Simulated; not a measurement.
# Charge state −1 of H_O in Ga2O3 (R-3c)

One charge state (−1) of a hydrogen on a lattice site in Ga2O3 (R-3c), run in a cell of 80 host atoms with 1 O taken out and 1 H put in.

Main program and level: unnamed code; plane-wave PAW DFT, PBEsol; relaxation and single points of a defect supercell at fixed charge in a uniform background.

**1. Starting point**

The cell holds 80 atoms: 32 Ga, 47 O and 1 H. Cell: a = 10.665 Å, b = 10.665 Å, c = 10.665 Å, α = 55.9°, β = 55.9°, γ = 55.9°. It derives from Ga2O3 (space group R-3c). Nearest the centre at fractional (0.625, 0.276, 0.474): H48 at 0.00 Å, Ga1 at 1.93 Å, Ga42 at 1.93 Å, Ga53 at 2.08 Å, Ga54 at 2.08 Å, O80 at 2.62 Å, O19 at 2.62 Å, O15 at 2.72 Å. The cell carries charge −1.

As a file:

```xyz
80
Lattice="5.0010 2.8873 8.9658 -5.0010 2.8873 8.9658 0.0000 -5.7747 8.9658" Properties=species:S:1:pos:R:3 pbc="T T T"
Ga    0.0000    0.0000   11.5084
Ga    0.0000    0.0000    8.6647
Ga    0.0000    0.0000    1.9403
Ga    0.0000    0.0000    4.7840
O     0.7571    1.5760    5.6036
O     0.9863   -1.4437    5.6036
O    -1.7434   -0.1323    5.6036
O    -0.7571   -1.5760    7.8451
O     1.7434    0.1323    7.8451
O    -0.9863    1.4437    7.8451
Ga    0.0000   -2.8873   15.9913
Ga    0.0000   -2.8873   13.1476
Ga    0.0000   -2.8873    6.4232
Ga    0.0000   -2.8873    9.2670
O     0.7571   -1.3114   10.0866
O     0.9863   -4.3310   10.0866
O    -1.7434   -3.0197   10.0866
O    -0.7571   -4.4633   12.3280
O     1.7434   -2.7550   12.3280
O    -0.9863   -1.4437   12.3280
Ga   -2.5005    1.4437   15.9913
Ga   -2.5005    1.4437   13.1476
Ga   -2.5005    1.4437    6.4232
Ga   -2.5005    1.4437    9.2670
O    -1.7434    3.0197   10.0866
O    -1.5142    0.0000   10.0866
O    -4.2439    1.3114   10.0866
O    -3.2576   -0.1323   12.3280
O    -0.7571    1.5760   12.3280
O    -3.4868    2.8873   12.3280
Ga   -2.5005   -1.4437   20.4742
Ga   -2.5005   -1.4437   17.6305
Ga   -2.5005   -1.4437   10.9061
Ga   -2.5005   -1.4437   13.7499
O    -1.7434    0.1323   14.5695
O    -1.5142   -2.8873   14.5695
O    -4.2439   -1.5760   14.5695
O    -3.2576   -3.0197   16.8109
O    -0.7571   -1.3114   16.8109
O    -3.4868    0.0000   16.8109
Ga    2.5005    1.4437   15.9913
Ga    2.5005    1.4437   13.1476
Ga    2.5005    1.4437    6.4232
Ga    2.5005    1.4437    9.2670
O     3.2576    3.0197   10.0866
O     3.4868    0.0000   10.0866
O     0.7571    1.3114   10.0866
H     1.7434   -0.1323   12.3280
O     4.2439    1.5760   12.3280
O     1.5142    2.8873   12.3280
Ga    2.5005   -1.4437   20.4742
Ga    2.5005   -1.4437   17.6305
Ga    2.5005   -1.4437   10.9061
Ga    2.5005   -1.4437   13.7499
O     3.2576    0.1323   14.5695
O     3.4868   -2.8873   14.5695
O     0.7571   -1.5760   14.5695
O     1.7434   -3.0197   16.8109
O     4.2439   -1.3114   16.8109
O     1.5142    0.0000   16.8109
Ga    0.0000    2.8873   20.4742
Ga    0.0000    2.8873   17.6305
Ga    0.0000    2.8873   10.9061
Ga    0.0000    2.8873   13.7499
O     0.7571    4.4633   14.5695
O     0.9863    1.4437   14.5695
O    -1.7434    2.7550   14.5695
O    -0.7571    1.3114   16.8109
O     1.7434    3.0197   16.8109
O    -0.9863    4.3310   16.8109
Ga    0.0000    0.0000   24.9572
Ga    0.0000    0.0000   22.1134
Ga    0.0000    0.0000   15.3891
Ga    0.0000    0.0000   18.2328
O     0.7571    1.5760   19.0524
O     0.9863   -1.4437   19.0524
O    -1.7434   -0.1323   19.0524
O    -0.7571   -1.5760   21.2938
O     1.7434    0.1323   21.2938
O    -0.9863    1.4437   21.2938
```

Screening for the image-charge correction: ε∞ = (4.48, 4.48, 4.34), ε0 = (13.08, 13.08, 18.82), from a response run on this crystal (DFPT, PBEsol) at that run's own cell.

The cell's shortest repeat is 10.0 Å.

**2. Geometry, PBEsol**

Each atom starts 0.05 Å or so off its site in a random direction: a symmetric start keeps its symmetry, and would miss off-centre moves and Jahn–Teller distortions. Forces are taken at one point at (¼, ¼, ¼). The cell holds 1 electron more than the neutral one, with a uniform background that keeps it neutral on the whole.

Contents of qm1.relax/input.yaml:

```yaml
crystal:
  lattice:
    - [2.50051634, 1.4436738, 4.48291352]
    - [-2.50051634, 1.4436738, 4.48291352]
    - [0.0, -2.88734754, 4.48291354]
  atoms:
    - { symbol: Ga, position: [0.85572467, 0.85572467, 0.85572467] }
    - { symbol: Ga, position: [0.64427533, 0.64427533, 0.64427533] }
    - { symbol: Ga, position: [0.14427533, 0.14427533, 0.14427533] }
    - { symbol: Ga, position: [0.35572467, 0.35572467, 0.35572467] }
    - { symbol: O, position: [0.75, 0.4472156, 0.0527844] }
    - { symbol: O, position: [0.4472156, 0.0527844, 0.75] }
    - { symbol: O, position: [0.0527844, 0.75, 0.4472156] }
    - { symbol: O, position: [0.25, 0.5527844, 0.9472156] }
    - { symbol: O, position: [0.9472156, 0.25, 0.5527844] }
    - { symbol: O, position: [0.5527844, 0.9472156, 0.25] }
  supercell: [2, 2, 2]
  defects: [{ substitution: { at: 47, symbol: H } }]
total_charge: -1
basis:
  ecutwfc: 420
  xc_grid: 2
hamiltonian:
  xc: pbesol
  pseudopotentials: { kind: paw, paw: { folder: soft_1 }, xc_functional: pbe }
kpoints:
  mp_grid: { grid: [1, 1, 1], shift: [0.25, 0.25, 0.25] }
scf:
  occupations: { method: fixed }
  max_iter: 100
output:
  forces: true
  charged_corrections:
    epsilon: [4.48, 4.48, 4.34]
    static_epsilon: [13.08, 13.08, 18.82]
relax:
  f_tol: 0.02
  max_steps: 80
  random_displacement: { amplitude: 0.05, seed: 7352 }
checkpoint:
  write: "../qm1.relax.run"
  compress: false
  write_wavefunctions: true
  write_every: 100000
```

Started as:

```
$ dft run input.yaml --threads 4 --pin off --max-ram 15073MiB --backend cpu --events-out ev --progress --plain --runs-dir out
```

Numbers of over 12 decimals in the logs are rounded to 6 here.

Output:

```text
[... repeated set-up lines and file paths are left out, and long positions are rounded to six places ...]
Engine: dft, aarch64-unknown-linux-gnu
Pseudopotentials: kind: paw
Pseudopotential: Ga, paw, valence charge 13, recommended cutoff 420 eV (normal), soft_1/Ga.paw
Pseudopotential: O, paw, valence charge 6, recommended cutoff 420 eV (normal), soft_1/O.paw
Pseudopotential: H, paw, valence charge 1, recommended cutoff 420 eV (normal), soft_1/H.paw
Functional definition: PBEsol
  exchange = pbesol_x
  correlation = pbesol_c
Crystal: 80 atoms, lattice volume = 776.784 Å³
Basis set: ecut = 420 eV, 15215 PW (Γ), exchange–correlation on 144×144×144 points (8 copies of the dense FFT grid, shifted against one another)
Bands: 430, of which v1, the nominal top of the filled ones, is band 350 counted from 1 (349 counted from 0)
Symmetry: 1 space group operations
k-points: 1
Non-local potential: Ga, projectors of the file, l = 0: 2, l = 1: 2, l = 2: 3, l = 3: 1
Non-local potential: O, projectors of the file, l = 0: 2, l = 1: 2, l = 2: 1
Non-local potential: H, projectors of the file, l = 0: 2, l = 1: 1
PAW form: soft (Blöchl's): semilocal exchange-correlation on the pseudo side does not see the compensation charge
PAW frozen core: Ga, regenerated for the run's functional, and the local potential with it (the file was generated under x = pbe(κ = 0.804, μ = 0.219515), c = pbe(β = 0.066725))
PAW frozen core: O, regenerated for the run's functional, and the local potential with it (the file was generated under x = pbe(κ = 0.804, μ = 0.219515), c = pbe(β = 0.066725))
PAW one-centre angular grid: Ga, 590 points (default); XC on 64 Gauss nodes
PAW one-centre angular grid: O, 110 points (default); XC on 64 Gauss nodes
PAW one-centre angular grid: H, 110 points (default); XC on 64 Gauss nodes
Initial density: superposition of atomic densities (chi_scale 0.1, normalization cell, long waves kept (reshape's long-wave potential 0.34 eV rms))
Initial wavefunctions: pseudopotential atomic-orbital guess
Functional: x = pbesol(κ = 0.804, μ = 0.123457), c = pbesol(β = 0.046)
SCF iter   1: F=—  HF=-146186.227352 eV  |F-HF|=—  |Δ(HF+E_count)|=         —  Δρ=1.13e-1  dr2=4.31e1  ethr=3.10e-3  ⟨swp⟩=4.0  Hψ=1150  notcnv=0  defer=76
preconditioner: auto → Resta (q_TF=auto, 2.681 Å⁻¹)  ε∞=4.5  [insulator: Δε(μ)=0.364 eV  Ē_g=18.813 eV  n_scr=276 (ndim 8)  ℏωp=35.2 eV  f_vac=0.000  ε∞_Penn≈4.5]
SCF iter   2: F=—  HF=-146176.253927 eV  |F-HF|=—  |Δ(HF+E_count)|=    9.97e0  Δρ=5.18e-2  dr2=9.31e0  ethr=3.10e-3  ⟨swp⟩=2.0  Hψ=773  notcnv=0  defer=77
SCF iter   3: F=—  HF=-146172.847966 eV  |F-HF|=—  |Δ(HF+E_count)|=    3.41e0  Δρ=1.48e-2  dr2=1.19e0  ethr=1.33e-3  ⟨swp⟩=2.0  Hψ=660  notcnv=0  defer=77
SCF iter   4: F=—  HF=-146172.181390 eV  |F-HF|=—  |Δ(HF+E_count)|=   6.67e-1  Δρ=4.03e-3  dr2=1.13e-1  ethr=1.70e-4  ⟨swp⟩=3.0  Hψ=661  notcnv=0  defer=78
SCF iter   5: F=—  HF=-146172.250746 eV  |F-HF|=—  |Δ(HF+E_count)|=   6.94e-2  Δρ=2.25e-3  dr2=2.85e-2  ethr=1.61e-5  ⟨swp⟩=2.0  Hψ=704  notcnv=0  defer=78
SCF iter   6: F=—  HF=-146172.262500 eV  |F-HF|=—  |Δ(HF+E_count)|=   1.18e-2  Δρ=6.82e-4  dr2=3.25e-3  ethr=4.07e-6  ⟨swp⟩=2.0  Hψ=700  notcnv=0  defer=78
SCF iter   7: F=—  HF=-146172.261693 eV  |F-HF|=—  |Δ(HF+E_count)|=   8.07e-4  Δρ=2.54e-4  dr2=4.60e-4  ethr=4.65e-7  ⟨swp⟩=2.0  Hψ=817  notcnv=0  defer=78
SCF iter   8: F=—  HF=-146172.261900 eV  |F-HF|=—  |Δ(HF+E_count)|=   2.07e-4  Δρ=1.60e-4  dr2=1.71e-4  ethr=6.58e-8  ⟨swp⟩=2.0  Hψ=704  notcnv=0  defer=78
SCF iter   9: F=-146172.261873 eV  HF=-146172.261871 eV  |F-HF|=1.91e-6  |Δ(HF+E_count)|=   2.93e-5  Δρ=3.27e-5  dr2=8.35e-6  ethr=1.43e-9  ⟨swp⟩=3.0  Hψ=1489  notcnv=0
SCF 1 converged in 9 iterations: F = -146172.261873 eV  dr2 = 8.35e-6
  greatest PAW one-centre occupation: 0.998 electrons in one spin orbital (limit 2), on the Ga atom at site 42 (counted from 0), in its partial waves of l = 2
relax step   1: F+E_penalty+E_count = -146172.26187254 eV  Δ(F+E_penalty+E_count) = +0.000e0 eV  max|allowed force component| = 1.892e0 eV/Å  Δτ_max = 0.0000 Å  (9 SCF iters, dr2 threshold 1.00e-5 eV, accepted)
[... the SCF cycles and remarks between the steps are left out from here to the last step ...]
relax step   2: F+E_penalty+E_count = -146173.63154662 eV  Δ(F+E_penalty+E_count) = -1.370e0 eV  max|allowed force component| = 9.099e-1 eV/Å  Δτ_max = 0.1578 Å  (6 SCF iters, dr2 threshold 1.00e-4 eV, accepted)
relax step   3: F+E_penalty+E_count = -146174.14490468 eV  Δ(F+E_penalty+E_count) = -5.134e-1 eV  max|allowed force component| = 3.905e-1 eV/Å  Δτ_max = 0.1682 Å  (6 SCF iters, dr2 threshold 5.17e-5 eV, accepted)
relax step   4: F+E_penalty+E_count = -146174.27558624 eV  Δ(F+E_penalty+E_count) = -1.307e-1 eV  max|allowed force component| = 1.772e-1 eV/Å  Δτ_max = 0.0821 Å  (6 SCF iters, dr2 threshold 2.81e-5 eV, accepted)
relax step   5: F+E_penalty+E_count = -146174.28585639 eV  Δ(F+E_penalty+E_count) = -1.027e-2 eV  max|allowed force component| = 3.411e-2 eV/Å  Δτ_max = 0.0142 Å  (5 SCF iters, dr2 threshold 5.79e-6 eV, accepted)
SCF iter   1: F=—  HF=-146174.289170 eV  |F-HF|=—  |Δ(HF+E_count)|=         —  Δρ=1.15e-3  dr2=3.50e-3  ethr=4.96e-6  ⟨swp⟩=4.0  Hψ=964  notcnv=0  defer=78
SCF iter   2: F=—  HF=-146174.288191 eV  |F-HF|=—  |Δ(HF+E_count)|=   9.79e-4  Δρ=5.63e-4  dr2=8.30e-4  ethr=5.00e-7  ⟨swp⟩=2.0  Hψ=770  notcnv=0  defer=78
SCF iter   3: F=—  HF=-146174.288056 eV  |F-HF|=—  |Δ(HF+E_count)|=   1.35e-4  Δρ=9.47e-5  dr2=5.43e-5  ethr=1.19e-7  ⟨swp⟩=2.0  Hψ=657  notcnv=0  defer=76
SCF iter   4: F=—  HF=-146174.287278 eV  |F-HF|=—  |Δ(HF+E_count)|=   7.77e-4  Δρ=3.61e-5  dr2=8.43e-6  ethr=7.76e-9  ⟨swp⟩=2.0  Hψ=703  notcnv=0  defer=76
SCF iter   5: F=—  HF=-146174.287280 eV  |F-HF|=—  |Δ(HF+E_count)|=   1.70e-6  Δρ=1.24e-5  dr2=1.11e-6  ethr=1.20e-9  ⟨swp⟩=2.0  Hψ=681  notcnv=0  defer=76
SCF iter   6: F=—  HF=-146174.287280 eV  |F-HF|=—  |Δ(HF+E_count)|=   1.03e-7  Δρ=4.80e-6  dr2=1.45e-7  ethr=1.58e-10  ⟨swp⟩=2.0  Hψ=701  notcnv=0  defer=76
SCF iter   7: F=-146174.287280 eV  HF=-146174.287280 eV  |F-HF|=5.53e-10  |Δ(HF+E_count)|=   2.60e-8  Δρ=9.21e-7  dr2=7.21e-9  ethr=1.43e-11  ⟨swp⟩=3.0  Hψ=1134  notcnv=0
SCF 6 converged in 7 iterations: F = -146174.287280 eV  dr2 = 7.21e-9
relax step   6: F+E_penalty+E_count = -146174.28727997 eV  Δ(F+E_penalty+E_count) = -1.424e-3 eV  max|allowed force component| = 8.571e-3 eV/Å  Δτ_max = 0.0072 Å  (7 SCF iters, accepted)
NSCF: frozen V_eff on 1 k-points
the band table was solved once a step of the walk had ended and its energy, with any forces and stress, was formed, with the checks that follow a solve (1623 applications of the Hamiltonian). They found nothing against the state; [...]
SCF converged after 7 iterations
Free energy (F): -146174.287280 eV
Harris-Foulkes:  -146174.287280 eV  (|F-HF|=5.53e-10)
Internal energy: -146174.287280 eV  (E = F + TS)
E sigma→0 (E₀):  -146174.287280 eV
Fermi energy:    12.116740 eV
--- Per-component energies (eV) ---
  E_band       = -105.853973
  E_kinetic    = 11578.741058
  E_local      = -51558.179360  (includes V_loc(G=0)·N_el)
  E_nonlocal   = -283.147218
  E_hartree    = 30899.021483
  E_xc         = -5328.737574
  E_vxc        = -6064.176463  (∫ρ·V_xc dr)
  E_paw        = -70143.442254  (= ΣΔE_a)
  E_vpaw       = -15577.165586  (= ΣTr[D̂ρ^β])
  E_aug_tail   = 0.029585  (compensation charges beyond the density's cutoff)
  E_ewald      = -61367.846864
  E_core_change = 29.273864  (= ΣΔE_core)
  E_smearing   = -0.000000  (= −TS)
  E_closure    = 0.000000  (closes the sum)
  E_deformation_potential = -18.449773  (in the stress; not in F)
  Σ components = -146174.287280   (vs F -146174.287280, Δ=0.00e0)
--- Forces (eV/Å), atoms counted from 1 ---
  atom   1  Ga     0.00242109    -0.00643125     0.00349346
  atom   2  Ga    -0.00125994    -0.00133401    -0.00442997
  [... 12 atoms left out ...]
  atom  15  O      0.00423168     0.00220798     0.00423354
  [... 3 atoms left out ...]
  atom  19  O     -0.00359375    -0.00026724     0.00234836
  [... 22 atoms left out ...]
  atom  42  Ga     0.00696620    -0.00003875     0.00379388
  [... 5 atoms left out ...]
  atom  48  H      0.00021060     0.00723221    -0.00351727
  [... 4 atoms left out ...]
  atom  53  Ga     0.00352444    -0.00514078    -0.00484080
  atom  54  Ga     0.00558785    -0.00043003     0.00385823
  atom  55  O     -0.00646166    -0.00061840    -0.00134537
  [... 1 atom left out ...]
  atom  57  O     -0.00439346     0.00165649     0.00244156
  [... 22 atoms left out ...]
  atom  80  O     -0.00313729     0.00365354    -0.00405850
  max |Σ_I F_I| component: 9.05e-6 eV/Å
--- Charged-cell corrections in eV (Makov–Payne, q = -1.000 e, ε = [13.080, 13.080, 18.820]) ---
  F (periodic)     = -146174.287280  (uncorrected; the corrections below are reported, never added to it)
  E_corr1          = +0.153049  (monopole, q²α_M/2ε̄L, of the cell on which ε is isotropic)
  F Makov-Payne    = -146174.134231  (F + E_corr1; no measured alignment; for a localised charge, not one spread in a band: unchecked)
  no potential alignment in this run, which stands beside a crystal: run the host's input off dft write-host-input, and read the two finished runs by dft place-levels (neither reads a slab, a wire or a sheet, whose cell leaves a vacuum)
--- Band table (eV) ---
  k-point 0: bands = ["-9.9533", "-9.4952", "-9.1958", "-9.1557", [... 422 left out ...] "20.5399", "20.5713", "20.5944", "20.6852"]
--- Relaxed structure (6 steps of the walk, 6 accepted, 0 SCFs on fresh bases) ---
  F+E_penalty+E_count = -146174.28727997 eV   max|allowed force component| = 8.571e-3 eV/Å
  atoms:
    - { symbol: Ga, position: [0.425809, 0.429063, 0.423966] }
    - { symbol: Ga, position: [0.321409, 0.321374, 0.320924] }
    [... 12 atoms left out ...]
    - { symbol: O, position: [0.380255, 0.222327, 0.526478] }
    [... 3 atoms left out ...]
    - { symbol: O, position: [0.479256, 0.126857, 0.768060] }
    [... 22 atoms left out ...]
    - { symbol: Ga, position: [0.824682, 0.325849, 0.320892] }
    [... 5 atoms left out ...]
    - { symbol: H, position: [0.625210, 0.306888, 0.443245] }
    [... 4 atoms left out ...]
    - { symbol: Ga, position: [0.568159, 0.057772, 0.580744] }
    - { symbol: Ga, position: [0.682476, 0.169096, 0.692178] }
    - { symbol: O, position: [0.870387, 0.223324, 0.527566] }
    [... 1 atom left out ...]
    - { symbol: O, position: [0.529754, 0.371653, 0.717026] }
    [... 22 atoms left out ...]
    - { symbol: O, position: [0.771453, 0.981754, 0.623029] }
```

Run time: 2.2 min. Hardware: 4 threads of Arm Neoverse V1, shared host; peak memory 2.2 GiB.

Relaxation path:

```
step  energy less that of the first step (eV)  largest force component (eV/Å)
   1                                   0.0000                          1.8922
   2                                  -1.3697                          0.9099
   3                                  -1.8830                          0.3905
   4                                  -2.0137                          0.1772
   5                                  -2.0240                          0.0341
   6                                  -2.0254                          0.0086
```

The atoms that moved most (Å, from the sites as typed, ahead of the random displacement, the mean shift of all atoms taken out):

| atom | dx | dy | dz | length |
| --- | --- | --- | --- | --- |
| H48 | -0.156 | 0.267 | 0.001 | 0.309 |
| Ga54 | 0.063 | -0.092 | 0.089 | 0.143 |
| Ga53 | 0.048 | -0.100 | -0.089 | 0.142 |
| O57 | 0.029 | 0.041 | -0.061 | 0.079 |
| O46 | -0.050 | -0.005 | 0.060 | 0.078 |
| O19 | 0.015 | 0.073 | -0.009 | 0.075 |
| O80 | -0.070 | 0.024 | 0.009 | 0.074 |
| O56 | 0.029 | -0.061 | 0.024 | 0.072 |

The largest force component ends at 0.0086 eV/Å, within the tolerance of 0.02 eV/Å. The energy fell by 2.03 eV, counted from the randomly displaced start.

Neighbours of H48 at the end:

```
atom  distance (Å)
Ga42         1.829
 Ga1         1.830
Ga54         2.454
Ga53         2.455
 O66         2.665
 O47         2.668
 O55         2.751
 O15         2.751
 O29         2.756
 O50         2.758
```

(Part 1 of 2 ends here.)

[Logs are printed without paths, hosts, clocks, repeated set-up lines and the standing remarks that a program may print on its own settings, such as how far it seeks lower states.]

[Hosts, paths, dates, database ids (printed as entryN), source tags and the programs' standing remarks are cut or masked in the printed files.]

[A defect's name tells the site on which it was built; relaxed atoms can leave that site.]

[For some hosts the program warned that the k-mesh of the response run may be too coarse for force constants and the static dielectric constant; such warnings are not shown here.]
